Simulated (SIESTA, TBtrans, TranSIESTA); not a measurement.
**Green-function transport: point contact of two Al(111) tips, apexes (Al and Al) 3.21 Å apart as built, 3 x 3 cell (relaxed at zero bias, lead layers held)**

The experiment to be met: the first peak of the conductance histogram of aluminium at 4.2 K lies at about 0.8 G0 and is taken as a one-atom contact (Quantum properties of atomic-sized conductors (review, 2002), arXiv cond-mat/0208239). Aim: how much does the transmission of point contact of two Al(111) tips, apexes (Al and Al) 3.21 Å apart as built, 3 x 3 cell (relaxed at zero bias, lead layers held) hang on the level of theory, and what does each level cost? The current runs along the third cell vector; the first and last atoms are layers of the leads.

Program: SIESTA 5.4.2, TBtrans 5.4.2 and TranSIESTA 5.4.2. Level of theory: PBE, numerical atomic orbitals (SZP), PseudoDojo norm-conserving files converted to PSML; other levels are named step by step, in the first sound run; inputs show where later runs differ. Results are calculated unless marked as measured.

### Step 1. Set-up

The cell holds 71 atoms: 71 Al. Cell: a = 8.570 Å, b = 8.570 Å, c = 26.302 Å, α = 90.0°, β = 90.0°, γ = 60.0°. Regions: left electrode layer, 27 atoms (27 Al); scattering region, 17 atoms (17 Al); right electrode layer, 27 atoms (27 Al). The structure's axis is c.

### Step 2. Relaxing the channel

The cell was put together by a script, and a conductance hangs on how the channel binds, so the channel relaxes first, in a cell of fixed length. The input lists the atoms that are held; the electrode layers are among them, since they must match the electrode run.

File RELAX.fdf:

```
SystemLabel RELAX
NumberOfAtoms 71
NumberOfSpecies 1
%block ChemicalSpeciesLabel
  1 13 Al
%endblock ChemicalSpeciesLabel
LatticeConstant 1.0 Ang
%block LatticeVectors
  8.570134 0.000000 0.000000
  4.285067 7.421954 0.000000
  0.000000 0.000000 26.301701
%endblock LatticeVectors
AtomicCoordinatesFormat Ang
%block AtomicCoordinatesAndAtomicSpecies
  0.000000 0.000000 1.166248 1
  1.428356 2.473985 1.166248 1
  2.856711 4.947969 1.166248 1
  2.856711 0.000000 1.166248 1
  4.285067 2.473985 1.166248 1
  5.713423 4.947969 1.166248 1
  5.713423 0.000000 1.166248 1
  7.141778 2.473985 1.166248 1
  8.570134 4.947969 1.166248 1
  1.428356 0.824662 3.498743 1
  2.856711 3.298646 3.498743 1
  4.285067 5.772631 3.498743 1
  4.285067 0.824662 3.498743 1
  5.713423 3.298646 3.498743 1
  7.141778 5.772631 3.498743 1
  7.141778 0.824662 3.498743 1
  8.570134 3.298646 3.498743 1
  9.998490 5.772631 3.498743 1
  2.856711 1.649323 5.831238 1
  4.285067 4.123308 5.831238 1
  5.713423 6.597292 5.831238 1
  5.713423 1.649323 5.831238 1
  7.141778 4.123308 5.831238 1
  8.570134 6.597292 5.831238 1
  8.570134 1.649323 5.831238 1
  9.998490 4.123308 5.831238 1
  11.426846 6.597292 5.831238 1
  5.713423 4.947969 8.163733 1
  4.285067 2.473985 8.163733 1
  7.141778 2.473985 8.163733 1
  5.713423 3.298646 10.379603 1
  5.713423 3.298646 13.589603 1
  5.713423 4.947969 15.805473 1
  4.285067 2.473985 15.805473 1
  7.141778 2.473985 15.805473 1
  2.856711 1.649323 18.137969 1
  4.285067 4.123308 18.137969 1
  5.713423 6.597292 18.137969 1
  5.713423 1.649323 18.137969 1
  7.141778 4.123308 18.137969 1
  8.570134 6.597292 18.137969 1
  8.570134 1.649323 18.137969 1
  9.998490 4.123308 18.137969 1
  11.426846 6.597292 18.137969 1
  0.000000 0.000000 20.470464 1
  1.428356 2.473985 20.470464 1
  2.856711 4.947969 20.470464 1
  2.856711 0.000000 20.470464 1
  4.285067 2.473985 20.470464 1
  5.713423 4.947969 20.470464 1
  5.713423 0.000000 20.470464 1
  7.141778 2.473985 20.470464 1
  8.570134 4.947969 20.470464 1
  1.428356 0.824662 22.802959 1
  2.856711 3.298646 22.802959 1
  4.285067 5.772631 22.802959 1
  4.285067 0.824662 22.802959 1
  5.713423 3.298646 22.802959 1
  7.141778 5.772631 22.802959 1
  7.141778 0.824662 22.802959 1
  8.570134 3.298646 22.802959 1
  9.998490 5.772631 22.802959 1
  2.856711 1.649323 25.135454 1
  4.285067 4.123308 25.135454 1
  5.713423 6.597292 25.135454 1
  5.713423 1.649323 25.135454 1
  7.141778 4.123308 25.135454 1
  8.570134 6.597292 25.135454 1
  8.570134 1.649323 25.135454 1
  9.998490 4.123308 25.135454 1
  11.426846 6.597292 25.135454 1
%endblock AtomicCoordinatesAndAtomicSpecies
XC.Functional GGA
XC.Authors PBE
PAO.BasisSize SZP
PAO.EnergyShift 0.01 Ry
PAO.SplitNorm 0.15
Mesh.Cutoff 250 Ry
ElectronicTemperature 800 K
Spin non-polarized
MaxSCFIterations 100
SCF.MustConverge false
SCF.DM.Tolerance 0.0002
SCF.H.Tolerance 0.002 eV
SCF.Mixer.Method Pulay
SCF.Mixer.Weight 0.05
SCF.Mixer.History 10
WriteMullikenPop 1
%block kgrid.MonkhorstPack
  4 0 0 0.0
  0 4 0 0.0
  0 0 2 0.0
%endblock kgrid.MonkhorstPack
MD.TypeOfRun Broyden
MD.Steps 30
MD.MaxForceTol 0.05 eV/Ang
MD.MaxDispl 0.15 Ang
Geometry.Must.Converge false
WriteForces true
WriteMDXmol true
%block Geometry.Constraints
  atom [1 -- 27]
  atom [36 -- 71]
%endblock Geometry.Constraints
```

The run is started by

```bash
> OMP_NUM_THREADS=1 mpirun -n 8 siesta RELAX.fdf > relax.out
```

What it wrote:

```text
[set-up: chosen lines alone; mixer, timer, moment and ruler lines and repeats of a warning are left out throughout]
                           *  WELCOME TO SIESTA  *
reinit: Reading from file RELAX.fdf
reinit: System Label: RELAX
%block PAO.Basis                 # Define Basis set
# WARNING: This information might be incomplete!
Al                    2                    # Species label, number of l-shells
 n=3   0   1                         # n, l, Nzeta
   6.130
   1.000
 n=3   1   1 P   1                   # n, l, Nzeta, Polarization, NzetaPol
   7.969
   1.000
%endblock PAO.Basis
siesta: System type = bulk
initatomlists: Number of atoms, orbitals, and projectors:     71   639  1278
redata: Spin configuration                          = none
redata: Mesh Cutoff                                 =   250.0000 Ry
redata: Max. number of SCF Iter                     =      100
Total number of electrons:   213.000000
siesta: k-grid: Number of k-points = 23
  [ 1 -- 27 ]
  [ 36 -- 71 ]
                        Begin Broyden opt. move =      0
Attempting to read DM from file... Failed...
InitMesh: MESH = 72 x 72 x 256 = 1327104
InitMesh: Mesh cutoff (required, used) =   250.000   260.094 Ry
[...]
iscf     Eharris(eV)        E_KS(eV)     FreeEng(eV)     dDmax    Ef(eV) dHmax(eV)
   scf:    1    -4182.766035    -4416.877659    -4417.301370  1.221128 -4.489784 13.936508
   scf:    2    -4280.351367    -4405.307374    -4405.789598  0.178364 -4.322966 17.875534
   scf:    3    -4440.317548    -4441.481284    -4441.928193  0.071832 -4.397945  1.732044
   scf:    4    -4441.105472    -4441.622665    -4442.069431  0.008055 -4.392833  1.608685
   scf:    5    -4442.017417    -4441.939174    -4442.386254  0.011368 -4.385436  0.302122
   scf:    6    -4442.109509    -4442.053223    -4442.500242  0.009244 -4.387763  0.177154
   scf:    7    -4441.972155    -4442.043761    -4442.492065  0.006535 -4.391908  0.590970
   scf:    8    -4442.091163    -4442.079271    -4442.526898  0.002501 -4.399059  0.138231
   scf:    9    -4442.086850    -4442.083282    -4442.530916  0.001864 -4.406172  0.117814
   scf:   10    -4442.065347    -4442.077801    -4442.525783  0.004984 -4.429112  0.322621
   scf:   11    -4442.090440    -4442.087555    -4442.535052  0.001395 -4.435939  0.099376
   scf:   12    -4442.089513    -4442.089143    -4442.536438  0.000892 -4.443230  0.011004
[... 44 or more further cycles, with the geometry moves between them ...]
   scf:    9    -4442.240934    -4442.240983    -4442.685573  0.000627 -4.430500  0.014860
   scf:   10    -4442.240970    -4442.240980    -4442.685596  0.000162 -4.430485  0.013074
   scf:   11    -4442.241003    -4442.240999    -4442.685617  0.000177 -4.430433  0.001420
SCF Convergence by DM+H criterion
max |DM_out - DM_in|         :     0.0001767399
max |H_out - H_in|      (eV) :     0.0014202488
SCF cycle converged after 11 iterations
[...]
siesta: E_KS(eV) =            -4442.2410
[...]
Max    0.108881    constrained
[...]
Begin Broyden opt. move =      5
[... cut ...]
[...]
outcoor: Relaxed atomic coordinates (Ang):
[...]
siesta: Final energy (eV):
siesta:  Band Struct. =   -1830.354906
siesta:       Kinetic =    1540.216997
siesta:       Hartree =   10805.768265
siesta:         Edftu =       0.000000
siesta:       Eso     =       0.000000
siesta:    Ext. field =       0.000000
siesta:         Exch. =   -1763.931405
siesta:         Corr. =    -296.369000
siesta:     Bulk bias =       0.000000
siesta:   Exch.-corr. =   -2060.300404
siesta:  Ion-electron =  -22932.749601
siesta:       Ion-ion =    8204.818095
siesta:       Ekinion =       0.000000
siesta: D3 dispersion =       0.000000
siesta:         Total =   -4442.246648
siesta:         Fermi =      -4.428122
[...]
WARNING: BASIS_ENTHALPY and BASIS_HARRIS_ENTHALPY files are deprecated. They will be removed in future releases.
[...]
Job completed
Job completed
```

Elapsed: 21 min, on 8 MPI ranks of Arm Neoverse N1, shared host; peak memory 2.5 GiB.

Relaxation path:

| step | energy less that of the first step (eV) |
| --- | --- |
| 1 | 0.0000 |
| 2 | -0.0575 |
| 3 | -0.1509 |
| 4 | -0.1193 |
| 5 | -0.1516 |

The atoms that moved most (Å):

| atom | dx | dy | dz | length |
| --- | --- | --- | --- | --- |
| Al34 | -0.063 | -0.037 | 0.010 | 0.074 |
| Al33 | 0.000 | 0.073 | 0.010 | 0.074 |
| Al35 | 0.063 | -0.037 | 0.010 | 0.074 |
| Al29 | -0.058 | -0.033 | -0.016 | 0.069 |
| Al28 | 0.000 | 0.067 | -0.016 | 0.069 |
| Al30 | 0.058 | -0.033 | -0.016 | 0.069 |
| Al32 | 0.000 | 0.000 | -0.058 | 0.058 |
| Al31 | 0.000 | 0.000 | 0.049 | 0.049 |

This step gave:

| Quantity | Value |
| --- | --- |
| free energy | -4442.6907 eV |
| Fermi energy | -4.428 eV |
| orbitals | 639 |
| largest force component on a free atom | 0.01922 eV/Å |
| geometry steps | 6 |

The path lists 5 of the run's 6 geometries; the energy of the last one is missing from the table. From the first geometry to the last the energy changes by -0.157 eV.

### Step 3. The electrode

This step: PBE, numerical atomic orbitals (SZP), PseudoDojo norm-conserving files converted to PSML; periodic bulk run (SIESTA 5.4.2).

System of this step: principal layer of the lead. The cell holds 27 atoms: 27 Al. Cell: a = 8.570 Å, b = 8.570 Å, c = 6.997 Å, α = 90.0°, β = 90.0°, γ = 60.0°. The structure's axis is c.

First the electrode alone: a periodic run of one principal layer, saved for the self-energies. Its Fermi level is the reference for all that follows.

File ELEC.fdf:

```
SystemLabel ELEC
NumberOfAtoms 27
NumberOfSpecies 1
%block ChemicalSpeciesLabel
  1 13 Al
%endblock ChemicalSpeciesLabel
LatticeConstant 1.0 Ang
%block LatticeVectors
  8.570134 0.000000 0.000000
  4.285067 7.421954 0.000000
  0.000000 0.000000 6.997485
%endblock LatticeVectors
AtomicCoordinatesFormat Ang
%block AtomicCoordinatesAndAtomicSpecies
  0.000000 0.000000 1.166248 1
  1.428356 2.473985 1.166248 1
  2.856711 4.947969 1.166248 1
  2.856711 0.000000 1.166248 1
  4.285067 2.473985 1.166248 1
  5.713423 4.947969 1.166248 1
  5.713423 0.000000 1.166248 1
  7.141778 2.473985 1.166248 1
  8.570134 4.947969 1.166248 1
  1.428356 0.824662 3.498743 1
  2.856711 3.298646 3.498743 1
  4.285067 5.772631 3.498743 1
  4.285067 0.824662 3.498743 1
  5.713423 3.298646 3.498743 1
  7.141778 5.772631 3.498743 1
  7.141778 0.824662 3.498743 1
  8.570134 3.298646 3.498743 1
  9.998490 5.772631 3.498743 1
  2.856711 1.649323 5.831238 1
  4.285067 4.123308 5.831238 1
  5.713423 6.597292 5.831238 1
  5.713423 1.649323 5.831238 1
  7.141778 4.123308 5.831238 1
  8.570134 6.597292 5.831238 1
  8.570134 1.649323 5.831238 1
  9.998490 4.123308 5.831238 1
  11.426846 6.597292 5.831238 1
%endblock AtomicCoordinatesAndAtomicSpecies
XC.Functional GGA
XC.Authors PBE
PAO.BasisSize SZP
PAO.EnergyShift 0.01 Ry
PAO.SplitNorm 0.15
Mesh.Cutoff 250 Ry
ElectronicTemperature 300 K
Spin non-polarized
MaxSCFIterations 200
SCF.MustConverge true
SCF.DM.Tolerance 0.0001
SCF.H.Tolerance 0.001 eV
SCF.Mixer.Method Pulay
SCF.Mixer.Weight 0.05
SCF.Mixer.History 10
WriteMullikenPop 1
%block kgrid.MonkhorstPack
  4 0 0 0.0
  0 4 0 0.0
  0 0 14 0.0
%endblock kgrid.MonkhorstPack
Diag.ParallelOverK true
TS.HS.Save true
TS.DE.Save true
```

The run is started by

```bash
> OMP_NUM_THREADS=1 mpirun -n 8 siesta ELEC.fdf > periodic.lead.out
```

What it wrote:

```text
[set-up: chosen lines alone; mixer, timer, moment and ruler lines and repeats of a warning are left out throughout]
                           *  WELCOME TO SIESTA  *
reinit: Reading from file ELEC.fdf
reinit: System Label: ELEC
%block PAO.Basis                 # Define Basis set
# WARNING: This information might be incomplete!
Al                    2                    # Species label, number of l-shells
 n=3   0   1                         # n, l, Nzeta
   6.130
   1.000
 n=3   1   1 P   1                   # n, l, Nzeta, Polarization, NzetaPol
   7.969
   1.000
%endblock PAO.Basis
siesta: System type = bulk
initatomlists: Number of atoms, orbitals, and projectors:     27   243   486
redata: Spin configuration                          = none
redata: Mesh Cutoff                                 =   250.0000 Ry
redata: Max. number of SCF Iter                     =      200
Total number of electrons:    81.000000
siesta: k-grid: Number of k-points = 124
Attempting to read DM from file... Failed...
InitMesh: MESH = 72 x 72 x 72 = 373248
InitMesh: Mesh cutoff (required, used) =   250.000   260.094 Ry
[...]
iscf     Eharris(eV)        E_KS(eV)     FreeEng(eV)     dDmax    Ef(eV) dHmax(eV)
   scf:    1    -1609.502457    -1693.404581    -1693.425656  1.229308 -4.636989  0.056148
   scf:    2    -1693.406078    -1693.405330    -1693.426371  0.000213 -4.638607  0.053291
   scf:    3    -1693.419192    -1693.412334    -1693.432809  0.004011 -4.669282  0.000371
   scf:    4    -1693.412330    -1693.412332    -1693.432809  0.000075 -4.669294  0.000121
SCF Convergence by DM+H criterion
max |DM_out - DM_in|         :     0.0000747863
max |H_out - H_in|      (eV) :     0.0001212067
SCF cycle converged after 4 iterations
[...]
siesta: E_KS(eV) =            -1693.4123
[...]
Max    0.000004    constrained
[...]
siesta: Final energy (eV):
siesta:  Band Struct. =    -731.038912
siesta:       Kinetic =     604.735529
siesta:       Hartree =       1.753202
siesta:         Edftu =       0.000000
siesta:       Eso     =       0.000000
siesta:    Ext. field =       0.000000
siesta:         Exch. =    -680.278022
siesta:         Corr. =    -116.632678
siesta:     Bulk bias =       0.000000
siesta:   Exch.-corr. =    -796.910701
siesta:  Ion-electron =    -542.315169
siesta:       Ion-ion =    -960.675194
siesta:       Ekinion =       0.000000
siesta: D3 dispersion =       0.000000
siesta:         Total =   -1693.412332
siesta:         Fermi =      -4.669294
[...]
WARNING: BASIS_ENTHALPY and BASIS_HARRIS_ENTHALPY files are deprecated. They will be removed in future releases.
[...]
Mulliken Atomic Populations:
Atom #   charge [q] valence [e]  Species
     1     0.000001    2.999999  Al
     2    -0.000001    3.000001  Al
     3    -0.000001    3.000001  Al
     4     0.000001    2.999999  Al
     5    -0.000000    3.000000  Al
     6    -0.000001    3.000001  Al
     7     0.000002    2.999998  Al
     8    -0.000001    3.000001  Al
     9    -0.000000    3.000000  Al
    10     0.000000    3.000000  Al
    11    -0.000001    3.000001  Al
    12    -0.000000    3.000000  Al
    13     0.000001    2.999999  Al
    14    -0.000001    3.000001  Al
    15     0.000000    3.000000  Al
    16     0.000001    2.999999  Al
    17    -0.000001    3.000001  Al
    18     0.000001    2.999999  Al
    19     0.000000    3.000000  Al
    20    -0.000001    3.000001  Al
    21    -0.000000    3.000000  Al
    22     0.000001    2.999999  Al
    23    -0.000001    3.000001  Al
    24     0.000002    2.999998  Al
    25     0.000000    3.000000  Al
    26    -0.000001    3.000001  Al
    27     0.000001    2.999999  Al
--------------------
 Total    -0.000000
[...]
Job completed
Job completed
```

The job ended after 28 s (8 MPI ranks; peak memory 1.9 GiB).

This step gave:

```yaml
free_energy: -1693.4328 eV
fermi_energy: -4.669 eV
orbitals: 243
largest_coupling_past_the_next_principal_layer: 1.08e-7 eV
```

SIESTA lists orbital radii in bohr. The longest on the lead's atoms, 7.97 bohr, is 4.22 Å, so two such orbitals overlap up to 8.43 Å; the nearest atoms of layers two apart are 9.47 Å apart. The projectors of the pseudopotentials let the Hamiltonian reach a little farther than the overlap.

A principal layer may touch only the next one. The stored Hamiltonian's elements past the next layer are 1.1e-7 eV at most, small enough to leave out.

[end of part 1 of 4]

[Logs are printed without paths, hosts, clocks, repeated set-up lines and the standing remarks that a program may print on its own settings, such as how far it seeks lower states.]

[Hosts, paths, dates, database ids (printed as entryN), source tags and the programs' standing remarks are cut or masked in the printed files.]

[The hand estimate by Mott's formula is printed only where it lies within 25 % of the full integral.]
